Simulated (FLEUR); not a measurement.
# Fe3Ge: cost and accuracy of all numerical settings together, part 2 of 2

Aim: see how far the moments and order energies of Fe3Ge move with all numerical settings together, and what each rung costs.

FLEUR MaX-R8.1; PBE; all-electron FLAPW, Dirac cores, scalar-relativistic bands.

So far, largest spin moment in the muffin-tin sphere (μB): step 2 (rung 1 (Kmax 2.34 1/bohr, mesh 4×4×4), start ferro +++) 2.26; step 4 (rung 2 (Kmax 2.88 1/bohr, mesh 6×6×6), start ferro +++) 2.28; step 5 (rung 2 (Kmax 2.88 1/bohr, mesh 6×6×6), start ferri ++-) 2.19; step 6 (rung 3 (Kmax 3.6 1/bohr, mesh 8×8×8), start ferro +++) 2.27; step 7 (rung 3 (Kmax 3.6 1/bohr, mesh 8×8×8), start ferri ++-) 2.19.

## (8) Rung 4 (Kmax 4.14 1/bohr, mesh 10×10×10), start ferro +++

The k list default-1 (kpts.xml, not shown) is a Γ-centred 10×10×10 mesh.

Contents of inp.xml:

```
<?xml version="1.0" encoding="UTF-8" standalone="no"?>
<fleurInput fleurInputVersion="0.39">
   <comment>
      Fe3Ge
   </comment>
   <calculationSetup>
      <cutoffs Kmax="4.14" Gmax="12.4" GmaxXC="12.4" numbands="0"/>
      <scfLoop itmax="90" minDistance="0.00002" maxIterBroyd="15" imix="Anderson" alpha="0.05" precondParam="0.0" spinf="2.0" sdNocoIR="T"/>
      <coreElectrons ctail="T" frcor="F" kcrel="0" coretail_lmax="0"/>
      <xcFunctional name="pbe" relativisticCorrections="F"/>
      <magnetism jspins="2"/>
      <soc l_soc="F" theta="0.0" phi="0.0" spav="F"/>
      <expertModes spex="0" secvar="F"/>
      <geometryOptimization l_f="F" forcealpha="1.0" forcemix="BFGS" epsdisp="0.00001" epsforce="0.00001"/>
      <ldaU l_linMix="F" mixParam="0.05" spinf="1.0"/>
   </calculationSetup>
   <cell>
      <bzIntegration valenceElectrons="62.0" mode="hist" fermiSmearingEnergy="0.00293995">
         <kPointListSelection listName="default-1"/>
         <xi:include xmlns:xi="http://www.w3.org/2001/XInclude" href="kpts.xml"> </xi:include>
      </bzIntegration>
      <xi:include xmlns:xi="http://www.w3.org/2001/XInclude" href="sym.xml"> </xi:include>
      <bulkLattice scale="1.0">
         <bravaisMatrix>
            <row-1>    6.9173434617558840     0.0000000000000000     0.0000000000000000</row-1>
            <row-2>    0.0000000000000000     6.9173434617558840     0.0000000000000000</row-2>
            <row-3>    0.0000000000000000     0.0000000000000000     6.9173434617558840</row-3>
         </bravaisMatrix>
      </bulkLattice>
   </cell>
   <atomSpecies>
      <species name="Iron (Fe) 2.800" element="Fe" atomicNumber="26">
         <mtSphere radius="2.38" gridPoints="787" logIncrement="0.016"/>
         <atomicCutoffs lmax="10" lnonsphr="8"/>
         <electronConfig flipSpins="F">
            <coreConfig>(1s1/2) (2s1/2) (2p1/2) (2p3/2)</coreConfig>
            <valenceConfig>(3s1/2) (3p1/2) (3p3/2) (4s1/2) (3d3/2) (3d5/2)</valenceConfig>
            <stateOccupation state="(3d3/2)" spinUp="1.4" spinDown="1.0"/>
            <stateOccupation state="(3d5/2)" spinUp="3.0" spinDown="0.6"/>
         </electronConfig>
         <energyParameters s="4" p="4" d="3" f="4"/>
         <lo type="SCLO" l="0" n="3" eDeriv="0"/>
         <lo type="SCLO" l="1" n="3" eDeriv="0"/>
      </species>
      <species name="Germanium (Ge)" element="Ge" atomicNumber="32">
         <mtSphere radius="2.38" gridPoints="787" logIncrement="0.016"/>
         <atomicCutoffs lmax="10" lnonsphr="8"/>
         <electronConfig flipSpins="F">
            <coreConfig>(1s1/2) (2s1/2) (2p1/2) (2p3/2) (3s1/2) (3p1/2) (3p3/2)</coreConfig>
            <valenceConfig>(4s1/2) (3d3/2) (3d5/2) (4p1/2) (4p3/2)</valenceConfig>
            <stateOccupation state="(4p1/2)" spinUp="0.333333" spinDown="0.333333"/>
            <stateOccupation state="(4p3/2)" spinUp="0.666667" spinDown="0.666667"/>
         </electronConfig>
         <energyParameters s="4" p="4" d="3" f="4"/>
      </species>
   </atomSpecies>
   <atomGroups>
      <atomGroup species="Iron (Fe) 2.800">
         <relPos label="                   1">.0000000000 1.000/2.000 1.000/2.000</relPos>
         <relPos label="                   2">1.000/2.000 1.000/2.000 .0000000000</relPos>
         <relPos label="                   3">1.000/2.000 .0000000000 1.000/2.000</relPos>
         <force calculate="T" relaxXYZ="TTT"/>
      </atomGroup>
      <atomGroup species="Germanium (Ge)">
         <relPos label="                   4">.0000000000 .0000000000 .0000000000</relPos>
         <force calculate="T" relaxXYZ="TTT"/>
      </atomGroup>
   </atomGroups>
   <output dos="F" band="F" slice="F">
      <bandDOS minEnergy="-.5*Htr" maxEnergy="0.5*Htr" sigma="0.015" storeEVData="T"/>
      <plotting iplot="0" polar="F">
         <plot TwoD="T" vec1="  1.0  0.0  0.0" vec2="  0.0  1.0  0.0" vec3="  0.0  0.0  1.0" zero="  0.0  0.0  0.0" file="plot"/>
      </plotting>
      <moessbauerParams electricFieldGradient="F" isomerShift="F" coreHyperfine="F" valenceHyperfine="F"/>
   </output>
</fleurInput>
```

Contents of crystal.txt:

```
Fe3Ge
&input film=F cartesian=F /
3.66050052000  0.00000000000  0.00000000000
0.00000000000  3.66050052000  0.00000000000
0.00000000000  0.00000000000  3.66050052000
1.8897261246
1.0 1.0 1.0

4
26 0.00000000000  0.50000000000  0.50000000000 : 2.800
26 0.50000000000  0.50000000000  0.00000000000 : 2.800
26 0.50000000000  0.00000000000  0.50000000000 : 2.800
32 0.00000000000  0.00000000000  0.00000000000

&kpt div1=10 div2=10 div3=10 gamma=T /
```

Started as:

```bash
$ OMP_NUM_THREADS=1 inpgen -f crystal.txt > inpgen.log  # inp.xml is then edited as shown
$ OMP_NUM_THREADS=1 mpirun -n 4 fleur_MPI > fleur.log
```

It took 50 s on 4 MPI ranks of Intel Xeon 6975P-C (Granite Rapids), shared host; peak memory 0.25 GiB.

This step gave:

* free energy: -161023.6359 eV
* program's band gap on this mesh (in a metal only a level spacing): 0.004404 eV
* magnetization: 6.576 μB
* final state: ferromagnetic, with opposed induced moments
* largest moment: 2.272 μB

The largest moment is that of rung 3, at 2.8 times its CPU time.

## (9) Rung 4 (Kmax 4.14 1/bohr, mesh 10×10×10), start ferri ++-

Edit inp.xml of step 8 so:

```diff
@@ -44,2 +44,15 @@
       </species>
+      <species name="Iron (Fe) -2.800" element="Fe" atomicNumber="26">
+         <mtSphere radius="2.38" gridPoints="787" logIncrement="0.016"/>
+         <atomicCutoffs lmax="10" lnonsphr="8"/>
+         <electronConfig flipSpins="F">
+            <coreConfig>(1s1/2) (2s1/2) (2p1/2) (2p3/2)</coreConfig>
+            <valenceConfig>(3s1/2) (3p1/2) (3p3/2) (4s1/2) (3d3/2) (3d5/2)</valenceConfig>
+            <stateOccupation state="(3d3/2)" spinUp="1.0" spinDown="1.4"/>
+            <stateOccupation state="(3d5/2)" spinUp="0.6" spinDown="3.0"/>
+         </electronConfig>
+         <energyParameters s="4" p="4" d="3" f="4"/>
+         <lo type="SCLO" l="0" n="3" eDeriv="0"/>
+         <lo type="SCLO" l="1" n="3" eDeriv="0"/>
+      </species>
       <species name="Germanium (Ge)" element="Ge" atomicNumber="32">
@@ -60,2 +73,5 @@
          <relPos label="                   2">1.000/2.000 1.000/2.000 .0000000000</relPos>
+         <force calculate="T" relaxXYZ="TTT"/>
+      </atomGroup>
+      <atomGroup species="Iron (Fe) -2.800">
          <relPos label="                   3">1.000/2.000 .0000000000 1.000/2.000</relPos>
```

Edit crystal.txt of step 8 so:

```diff
@@ -11,3 +11,3 @@
 26 0.50000000000  0.50000000000  0.00000000000 : 2.800
-26 0.50000000000  0.00000000000  0.50000000000 : 2.800
+26 0.50000000000  0.00000000000  0.50000000000 : -2.800
 32 0.00000000000  0.00000000000  0.00000000000
```

Run time: 2.6 min. Hardware: 4 MPI ranks; peak memory 0.4 GiB; 10 min of CPU time.

This step gave:

| Quantity | Value |
| --- | --- |
| free energy | -161023.0319 eV |
| program's band gap on this mesh (in a metal only a level spacing) | 0.002370 eV |
| magnetization | 2.301 μB |
| final state | ferrimagnetic |
| largest moment | 2.182 μB |

This start lies +201.3 meV a seeded atom from the first, a change of -1.3 meV since rung 3; its largest moment is 2.18 μB.

## (10) The rungs together

Ladder, by row:

```csv
rung,Kmax (1/bohr),mesh,"lmax, lnonsphr",state from the first start,state from the second start,second less first (meV a seeded atom),"moment, first (μB)","moment, second (μB)","CPU time (s), all starts"
1,2.34,4x4x4,"6, 4",ferromagnetic,ferrimagnetic,216.9,2.261,2.192,58.76
2,2.88,6x6x6,"6, 6",ferromagnetic,ferrimagnetic,206.5,2.284,2.193,86.85
3,3.6,8x8x8,"8, 6",ferromagnetic,ferrimagnetic,202.7,2.272,2.186,267.2
4,4.14,10x10x10,"10, 8",ferromagnetic,ferrimagnetic,201.3,2.272,2.182,822.1
```

## (11) What came out

```json
{
  "range of the moment in the table, first start": "2.26 to 2.28 μB",
  "range of CPU time": "59 s to 14 min",
  "range of the energy difference": "201 to 217 meV a seeded atom",
  "first rung from which all stay within 10 meV of the last, moments within 0.06 μB": "2"
}
```

In words: From rung 2 on the result stays within 5.2 meV of the last rung, inside the margin of 10 meV (5 % of the last value, 2 meV at least; moments within 0.06 μB), at 11 % of the last rung's cost. The first start ends lower on every rung, so the sign of the difference is steady; whether functional and cell give the true order is another matter. Differences are of free energies, so a wide smearing enters them.

[Logs and program files are shortened in this print: banners, set-up blocks, solver, clock and traceback lines can be left out without a mark of their own.]

[Logs are printed without paths, hosts, clocks, repeated set-up lines and the standing remarks that a program may print on its own settings, such as how far it seeks lower states.]

[Hosts, paths, dates, database ids (printed as entryN), source tags and the programs' standing remarks are cut or masked in the printed files.]

[Where a cell is said to come from a database of computed structures, the database is the Materials Project.]
